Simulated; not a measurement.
## Sensitivity of the G0W0 gap of Bi2S2O (P4/nmm)

Aim: change settings of a G0W0 run on Bi2S2O (P4/nmm) and see what moves.

Method: G0W0 on r2SCAN, plane waves, PAW.

## Step 1: The starting structure

It takes space group P4/nmm (No. 129, tetragonal). The conventional cell has a = 3.954 Å, b = 3.954 Å, c = 14.051 Å, α = 90.00°, β = 90.00°, γ = 90.00°. Nearest to Bi lie 5 S at 2.52 to 2.82 Å. Bi has 4 O at 2.34 Å and 4 S at 3.12 Å nearest. Nearest to S lie 4 Bi at 2.82 Å. Nearest to S lie 5 Bi at 2.52 to 3.12 Å. O has 4 Bi at 2.34 Å nearest. Farther neighbours and most contacts between anions are not listed.

The cell and positions are those that the Materials Project relaxed with its own functionals (PBE, PBE+U or r2SCAN), kept fixed. Spin-orbit coupling is left out unless a step names it. The default PAW set here is soft_2. Its files were made with PBE.

## Step 2: The base run: 4×4×2 mesh, 469 empty bands, screening to 96 eV

G0W0 replaces the xc potential by the self-energy, built once from these orbitals. Only a window of levels is corrected, while the sums run over the empty bands that the input names.

Input file input.yaml:

```yaml
crystal:
  lattice:
    - [3.95410139, 0.0, 0.0]
    - [0.0, 3.95410139, 0.0]
    - [0.0, 0.0, 14.05057958]
  atoms:
    - { symbol: Bi, position: [0.0, 0.5, 0.86649583] }
    - { symbol: Bi, position: [0.5, 0.0, 0.13350417] }
    - { symbol: Bi, position: [0.5, 0.0, 0.58909314] }
    - { symbol: Bi, position: [0.0, 0.5, 0.41090686] }
    - { symbol: S, position: [0.5, 0.0, 0.89431341] }
    - { symbol: S, position: [0.0, 0.5, 0.10568659] }
    - { symbol: S, position: [0.0, 0.5, 0.68748752] }
    - { symbol: S, position: [0.5, 0.0, 0.31251248] }
    - { symbol: O, position: [0.0, 0.0, 0.5] }
    - { symbol: O, position: [0.5, 0.5, 0.5] }
kpoints:
  mp_grid: { grid: [4, 4, 2] }
hamiltonian:
  xc: r2scan
scf:
  occupations: { method: fixed }
gw:
  n_empty_bands: 469
  ecut_chi: 96
  qp_bands: [v3, c3]
  qp_kpoints: band_edges
  screening: { model: contour_deformation }
```

Launch:

```console
> dft run input.yaml --threads 3 --pin off --max-ram 92160MiB --backend cuda --events-out ev --progress --plain --runs-dir out --devices 1 --max-vram 13GiB
```

Numbers of over 12 decimals in the logs are rounded to 6 here.

Log:

```text
GPUs: using 1 of 1 available (devices: 1).
Engine: dft, x86_64-unknown-linux-gnu
Pseudopotentials: kind: paw
Pseudopotential: Bi, paw, valence charge 15, recommended cutoff 500 eV (meta_gga), Bi.paw
Pseudopotential: S, paw, valence charge 6, recommended cutoff 500 eV (meta_gga), S.paw
Pseudopotential: O, paw, valence charge 6, recommended cutoff 500 eV (meta_gga), O.paw
Functional definition: r2SCAN
  parameter k0 = 0.174
  parameter k1 = 0.065
  parameter a1 = 4.9479
  exchange = r2scan_x(k0 = k0, k1 = k1, a1 = a1)
  correlation = r2scan_c
device memory: the entry about to start is reckoned to put 3.5 GiB on a device that reports 36.8 GiB free (of which the cap on the GPU budget leaves the run 13.0 GiB)
GPU FFT provider: cuFFT
GPU libraries: cuBLAS 13.8.2, cuFFT 12.4.0, cuSOLVER 12.3.4
Crystal: 10 atoms, lattice volume = 219.680 Å³
Basis set: ecut = 500 eV, 5587 PW (Γ), exchange–correlation on 120×120×432 points (64 copies of the dense FFT grid, shifted against one another)
Bands: 58, of which v1, the nominal top of the filled ones, is band 48 counted from 1 (47 counted from 0)
Symmetry: 16 space group operations
Space group: P4/nmm (ITA 129), of the structure as read, at distance tolerance 6.0e-5 Å
k-points: 12 of 32
Non-local potential: Bi, projectors of the file, l = 0: 2, l = 1: 2, l = 2: 2, l = 3: 2
Non-local potential: S, projectors of the file, l = 0: 2, l = 1: 2, l = 2: 2
Non-local potential: O, projectors of the file, l = 0: 2, l = 1: 2, l = 2: 1
PAW form: soft (Blöchl's): semilocal exchange-correlation on the pseudo side does not see the compensation charge
PAW frozen core: Bi, regenerated for the run's functional (the file was generated under x = pbe(κ = 0.804, μ = 0.219515), c = pbe(β = 0.066725))
PAW frozen core: S, regenerated for the run's functional (the file was generated under x = pbe(κ = 0.804, μ = 0.219515), c = pbe(β = 0.066725))
PAW frozen core: O, regenerated for the run's functional (the file was generated under x = pbe(κ = 0.804, μ = 0.219515), c = pbe(β = 0.066725))
PAW one-centre angular grid: Bi, 590 points (default); XC on 160 Gauss nodes
PAW one-centre angular grid: S, 302 points (default); XC on 160 Gauss nodes
PAW one-centre angular grid: O, 302 points (default); XC on 160 Gauss nodes
Initial density: superposition of atomic densities (neutral atoms: chi_scale 0, normalization atom), corrected by the library's trained network
Initial wavefunctions: pseudopotential atomic-orbital guess
GPU buffer pool allocated for 97200 grid points (all kernels)
GPU transforms: local potential and band sums: pruned to the plane-wave sphere, on 30×30×108
Functional: x = r2scan, c = r2scan; τ floored in thin density (d = 2e-4 eV/Å³)
[...]
E_aug_tail   = 0.000782  (compensation charges beyond the density's cutoff)
  E_vtau       = 73.452795  (kinetic-family band-sum trace: ∫τ·v_τ [+ j·A + Jᵃ·Aᵃ] dr)
  E_ewald      = -6580.180271
  E_core_change = 2.999240  (= ΣΔE_core)
  E_smearing   = -0.000000  (= −TS)
  E_closure    = -0.000000  (closes the sum)
  Σ components = -54406.819753   (vs F -54406.819753, Δ=0.00e0)
--- Band table (eV; the first three rows and the last of 12) ---
  k-point 0: bands = [... 44 lower, 7.2930, 7.3835, 7.5204, 7.5204, 10.1639, 10.9536, 12.5751, 12.7982, ... 6 higher]
  k-point 1: bands = [... 44 lower, 7.2023, 7.3690, 7.5380, 7.5380, 10.2555, 11.0656, 12.5560, 12.8924, ... 6 higher]
  k-point 2: bands = [... 44 lower, 7.3892, 7.5433, 7.6249, 7.7061, 11.2475, 11.4677, 11.4917, 11.7511, ... 6 higher]
  k-point 11: bands = [... 44 lower, 6.7608, 6.7608, 7.2286, 7.2286, 11.8112, 11.8112, 12.4882, 12.4882, ... 6 higher]
--- G₀W₀: contour deformation, 7 samples at zero and on the imaginary axis and 1 off it, 32 q-points, 469 empty bands' worth ---
  eigenvalues of the whole cell's RPA ε∞ on this k-mesh (on a slab, of 1 + 4πα/V) = 8.0828, 21.9395, 21.9395; static W/v taken at q = 0 is 0.030741
  bands read: the sum over 517 bands ends inside a degenerate multiplet in 7 slots, whose members it reads at an even weight; the widest, k=0: bands 517 to 518 (counted from 1) at 1/2 each
  gw.qp_kpoints: band_edges: 7 of 12 stored k-points solved, in 1 pass; an edge of the gap read off the rows below is read off those points alone
    valence top: of the k-points left out ik 3 came nearest to being solved in a further pass, in band 48 (counted from 1, as in the quasiparticle table): it holds the edge there only if its correction is more favourable than any solved in that band by at least 0.639 eV; those differ by 0.131 eV
    conduction bottom: of the k-points left out ik 3 came nearest to being solved in a further pass, in band 49 (counted from 1, as in the quasiparticle table): it holds the edge there only if its correction is more favourable than any solved in that band by at least 1.482 eV; those differ by 0.104 eV
    ik  band        ε_KS         Σx   Σc(E_QP)       V_xc       Z   E_QP_lin       E_QP  E_QP is
     0    46      7.3835   -17.9569     2.0176   -15.8303  0.7374     7.2741     7.2745  root
     0    47      7.5204   -18.2312     2.6975   -15.4115  0.7189     7.3977     7.3982  root
     0    48      7.5204   -18.2312     2.6975   -15.4115  0.7189     7.3977     7.3982  root
     0    49     10.1639    -9.3815    -3.5474   -13.0559  0.7896    10.2911    10.2908  root
     0    50     10.9536    -9.5420    -3.6909   -13.3690  0.7842    11.0902    11.0898  root
     0    51     12.5751    -9.9802    -3.9966   -14.2685  0.7514    12.8686    12.8668  root
     1    46      7.3690   -17.8266     2.5797   -15.1019  0.7234     7.2233     7.2239  root
     1    47      7.5380   -18.2429     2.6824   -15.4432  0.7194     7.4203     7.4207  root
[...]
11    48      7.2286   -17.9858     2.4981   -15.3504  0.7262     7.0908     7.0913  root
    11    49     11.8112    -9.8828    -3.7342   -13.8063  0.7730    12.0014    12.0005  root
    11    50     11.8112    -9.8828    -3.7342   -13.8063  0.7730    12.0014    12.0005  root
    11    51     12.4882    -9.1608    -4.0277   -13.3734  0.7619    12.6740    12.6731  root
[key lines of the parts left out:]
SCF converged after 8 iterations
Free energy (F): -54406.819753 eV
Fermi energy:    8.436894 eV
```

It took 46 s on 1 × NVIDIA H100 80GB HBM3 (shared by 6 runs) with 3 threads of AMD EPYC 7R13 (Zen 3), shared host; peak memory 2.5 GiB.

In the SCF lines HF is the Harris–Foulkes energy and dr2 the Hartree energy of the density residual, in eV; the loop may stop once dr2 is under the threshold and the program's other checks hold. Hψ counts applications of the Hamiltonian.

Numbers from this step:

* bands summed: 517
* RPA ε∞ on this mesh (eigenvalues): 8.083, 21.94, 21.94
* plane waves in the screening matrix: 443
* q-points in the mesh: 32
* G0W0 gap on the mesh: 1.283 eV
* k of the valence top: 0, -0.5, 0
* k of the conduction bottom: 0, -0.5, 0
* starting gap on the mesh: 1.189 eV
* Z at the valence top: 0.7517
* Z at the conduction bottom: 0.7694
* least direct G0W0 gap on the computed points: 1.283 eV

The gap on the mesh goes from 1.19 eV to 1.28 eV, a correction of +0.09 eV. Between the two edge states, bare exchange in place of the xc potential would open the gap by 4.23 eV, and correlation takes back 4.14 eV.

## Step 3: Variant: wavefunction cutoff

Edit input.yaml of step 2 so:

```diff
@@ -23,4 +23,4 @@
 gw:
-  n_empty_bands: 469
-  ecut_chi: 96
+  n_empty_bands: 498
+  ecut_chi: 100
   qp_bands: [v3, c3]
@@ -28 +28,3 @@
   screening: { model: contour_deformation }
+basis:
+  ecutwfc: 600
```

Log:

```text
GPUs: using 1 of 1 available (devices: 1).
[...]
GPU FFT provider: cuFFT
GPU libraries: cuBLAS 13.8.2, cuFFT 12.4.0, cuSOLVER 12.3.4
Crystal: 10 atoms, lattice volume = 219.680 Å³
Basis set: ecut = 600 eV, 7265 PW (Γ), exchange–correlation on 128×128×480 points (64 copies of the dense FFT grid, shifted against one another)
Bands: 58, of which v1, the nominal top of the filled ones, is band 48 counted from 1 (47 counted from 0)
Symmetry: 16 space group operations
[...]
k-points: 12 of 32
[...]
GPU buffer pool allocated for 122880 grid points (all kernels)
[...]
SCF iter   1: F=—  HF=-54406.736948 eV  |F-HF|=—  |Δ(HF+E_count)|=         —  Δρ=6.21e-3  dr2=1.02e-1  dr2_τ=1.31e-1  ethr=1.77e-3  ⟨swp⟩=5.0  Hψ=2314  notcnv=0  defer=84
[...]
SCF iter   8: F=-54406.830713 eV  HF=-54406.830713 eV  |F-HF|=1.88e-8  |Δ(HF+E_count)|=   2.66e-7  Δρ=3.95e-6  dr2=6.03e-8  dr2_τ=1.38e-9  ethr=1.04e-10  ⟨swp⟩=8.9  Hψ=3008  notcnv=0
SCF 1 converged in 8 iterations: F = -54406.830713 eV  dr2 = 6.03e-8
[...]
NSCF: frozen V_eff on 12 k-points
[...]
G₀W₀ screening: q 1/12
[... further progress lines ...]
SCF converged after 8 iterations
Free energy (F): -54406.830713 eV
[...]
Internal energy: -54406.830713 eV  (E = F + TS)
E sigma→0 (E₀):  -54406.830713 eV
Fermi energy:    8.436711 eV
[...]
--- Band table (eV; the first three rows and the last of 12) ---
  k-point 0: bands = [... 44 lower, 7.2929, 7.3833, 7.5203, 7.5203, 10.1637, 10.9535, 12.5748, 12.7981, ... 6 higher]
  k-point 1: bands = [... 44 lower, 7.2023, 7.3688, 7.5379, 7.5379, 10.2554, 11.0656, 12.5558, 12.8923, ... 6 higher]
  k-point 2: bands = [... 44 lower, 7.3891, 7.5433, 7.6248, 7.7060, 11.2473, 11.4675, 11.4915, 11.7509, ... 6 higher]
  k-point 11: bands = [... 44 lower, 6.7609, 6.7609, 7.2285, 7.2285, 11.8111, 11.8111, 12.4880, 12.4880, ... 6 higher]
[...]
0    46      7.3833   -17.9572     1.9982   -15.8305  0.7372     7.2545     7.2549  root
     0    47      7.5203   -18.2319     2.6804   -15.4118  0.7187     7.3801     7.3807  root
     0    48      7.5203   -18.2319     2.6804   -15.4118  0.7187     7.3801     7.3807  root
     0    49     10.1637    -9.3805    -3.5601   -13.0550  0.7895    10.2784    10.2782  root
     0    50     10.9535    -9.5409    -3.7081   -13.3682  0.7841    11.0731    11.0728  root
     0    51     12.5748    -9.9797    -4.0142   -14.2680  0.7512    12.8506    12.8490  root
     1    46      7.3688   -17.8270     2.5615   -15.1020  0.7232     7.2046     7.2054  root
     1    47      7.5379   -18.2436     2.6652   -15.4435  0.7191     7.4025     7.4031  root
[...]
11    48      7.2285   -17.9862     2.4799   -15.3507  0.7260     7.0722     7.0728  root
    11    49     11.8111    -9.8821    -3.7498   -13.8056  0.7728    11.9855    11.9848  root
    11    50     11.8111    -9.8821    -3.7498   -13.8056  0.7728    11.9855    11.9848  root
    11    51     12.4880    -9.1602    -4.0444   -13.3729  0.7617    12.6571    12.6563  root
```

It took 39 s on 1 × NVIDIA H100 80GB HBM3 (shared by 6 runs) with 3 threads; peak memory 2.9 GiB.

The G0W0 gap on the mesh is 1.287 eV.

Against the base:

```csv
setting,base,variant
empty bands,469,498
screening cutoff (eV),96,100
typed cutoff,-,600
```

```csv
quantity,variant,base
starting gap on the mesh,1.190,1.189
G0W0 gap on the mesh,1.287,1.283
least direct G0W0 gap on the computed points,1.287,1.283
Z at the valence top,0.751,0.752
Z at the conduction bottom,0.769,0.769
```

## Step 4: Variant: coarser q mesh

Edit input.yaml of step 3 so:

```diff
@@ -28,3 +28,2 @@
   screening: { model: contour_deformation }
-basis:
-  ecutwfc: 600
+  q_mesh: [2, 2, 1]
```

Log:

```text
GPUs: using 1 of 1 available (devices: 1).
[...]
GPU FFT provider: cuFFT
GPU libraries: cuBLAS 13.8.2, cuFFT 12.4.0, cuSOLVER 12.3.4
Crystal: 10 atoms, lattice volume = 219.680 Å³
Basis set: ecut = 500 eV, 5587 PW (Γ), exchange–correlation on 120×120×432 points (64 copies of the dense FFT grid, shifted against one another)
Bands: 58, of which v1, the nominal top of the filled ones, is band 48 counted from 1 (47 counted from 0)
Symmetry: 16 space group operations
[...]
k-points: 12 of 32
[...]
GPU buffer pool allocated for 97200 grid points (all kernels)
[...]
SCF iter   1: F=—  HF=-54406.726228 eV  |F-HF|=—  |Δ(HF+E_count)|=         —  Δρ=6.14e-3  dr2=1.02e-1  dr2_τ=1.32e-1  ethr=1.77e-3  ⟨swp⟩=4.9  Hψ=2337  notcnv=0  defer=84
[...]
SCF iter   8: F=-54406.819753 eV  HF=-54406.819753 eV  |F-HF|=1.71e-8  |Δ(HF+E_count)|=   2.84e-7  Δρ=3.89e-6  dr2=5.85e-8  dr2_τ=1.35e-9  ethr=1.04e-10  ⟨swp⟩=8.9  Hψ=2974  notcnv=0
SCF 1 converged in 8 iterations: F = -54406.819753 eV  dr2 = 5.85e-8
[...]
G₀W₀ screening: q 1/3
[... further progress lines ...]
SCF converged after 8 iterations
Free energy (F): -54406.819753 eV
[...]
Internal energy: -54406.819753 eV  (E = F + TS)
E sigma→0 (E₀):  -54406.819753 eV
Fermi energy:    8.436894 eV
[...]
--- Band table (eV; the first three rows and the last of 12) ---
  k-point 0: bands = [... 44 lower, 7.2930, 7.3835, 7.5204, 7.5204, 10.1639, 10.9536, 12.5751, 12.7982, ... 6 higher]
  k-point 1: bands = [... 44 lower, 7.2023, 7.3690, 7.5380, 7.5380, 10.2555, 11.0656, 12.5560, 12.8924, ... 6 higher]
  k-point 2: bands = [... 44 lower, 7.3892, 7.5433, 7.6249, 7.7061, 11.2475, 11.4677, 11.4917, 11.7511, ... 6 higher]
  k-point 11: bands = [... 44 lower, 6.7608, 6.7608, 7.2286, 7.2286, 11.8112, 11.8112, 12.4882, 12.4882, ... 6 higher]
[...]
0    46      7.3835   -18.1804     2.2500   -15.8303  0.7215     7.2830     7.2833  root
     0    47      7.5204   -18.4012     2.9103   -15.4115  0.7046     7.4408     7.4410  root
     0    48      7.5204   -18.4012     2.9103   -15.4115  0.7046     7.4408     7.4410  root
     0    49     10.1639    -9.0148    -3.9813   -13.0559  0.7640    10.2237    10.2236  root
     0    50     10.9536    -9.3110    -4.0106   -13.3690  0.7591    11.0010    11.0009  root
     0    51     12.5751   -10.0028    -4.0663   -14.2685  0.7356    12.7760    12.7745  root
     1    46      7.3690   -17.9126     2.6629   -15.1019  0.7093     7.2203     7.2211  root
     1    47      7.5380   -18.4163     2.8974   -15.4432  0.7051     7.4622     7.4624  root
[...]
11    48      7.2286   -18.1659     2.6746   -15.3504  0.7108     7.0870     7.0877  root
    11    49     11.8112    -9.8407    -3.8796   -13.8063  0.7574    11.8974    11.8972  root
    11    50     11.8112    -9.8407    -3.8796   -13.8063  0.7574    11.8974    11.8972  root
    11    51     12.4882    -9.1560    -4.1246   -13.3734  0.7491    12.5813    12.5810  root
```

Run time: 22 s. Hardware: 1 × NVIDIA H100 80GB HBM3 (shared by 6 runs) with 3 threads; peak memory 2.4 GiB; 38 s of CPU time.

Against the base:

```csv
setting,base,variant
empty bands,469,498
screening cutoff (eV),96,100
q mesh,-,"[2, 2, 1]"
```

```csv
quantity,variant,base
starting gap on the mesh,1.189,1.189
G0W0 gap on the mesh,1.371,1.283
least direct G0W0 gap on the computed points,1.371,1.283
Z at the valence top,0.724,0.752
Z at the conduction bottom,0.740,0.769
```

## Step 5: Outcome

```yaml
base: 1.28 eV, 46 s
wavefunction_cutoff: 1.29 eV, 39 s
coarser_q_mesh: 1.37 eV, 22 s
```

Wavefunction cutoff: the gap moves by +0.004 eV (the plane-wave cutoff goes from 500 to 600 eV). The variant differs from the base in empty bands, screening cutoff and typed cutoff together, so the change can't be laid to one of them. Coarser q mesh: the gap moves by +0.09 eV and the time by a factor of 0.49; such settings are too crude to quote. The variant differs from the base in empty bands, screening cutoff and q mesh together, so the change can't be laid to one of them. All runs here use a coarse mesh and modest cutoffs; they test settings and are not final values. The 4×4×2 mesh is coarse for this cell (its supercell is 16 Å along the shortest edge). The RPA ε∞ on it, from the r2SCAN start, is 8.08 and 21.94; such meshes misread the long-range screening, most where the gap is narrow. Where an edge is built on 6p states of lead, bismuth or thallium, scalar-relativistic gaps usually stand too wide, by a few tenths to over one eV. The many-body steps are scalar-relativistic: spin-orbit coupling is not in them.

[Paths, hosts, dates, memory and timing lines, banners, echoed tables and standing remarks are left out of the program output.]

[Logs are printed without paths, hosts, clocks, repeated set-up lines and the standing remarks that a program may print on its own settings, such as how far it seeks lower states.]

[Runs of the session that timed out or met a known fault of the program may be left out.]

[Cells called generated may have been cut or substituted from an entry of the Crystallography Open Database or the Materials Project.]

[Hosts, paths, dates, database ids (printed as entryN), source tags and the programs' standing remarks are cut or masked in the printed files.]
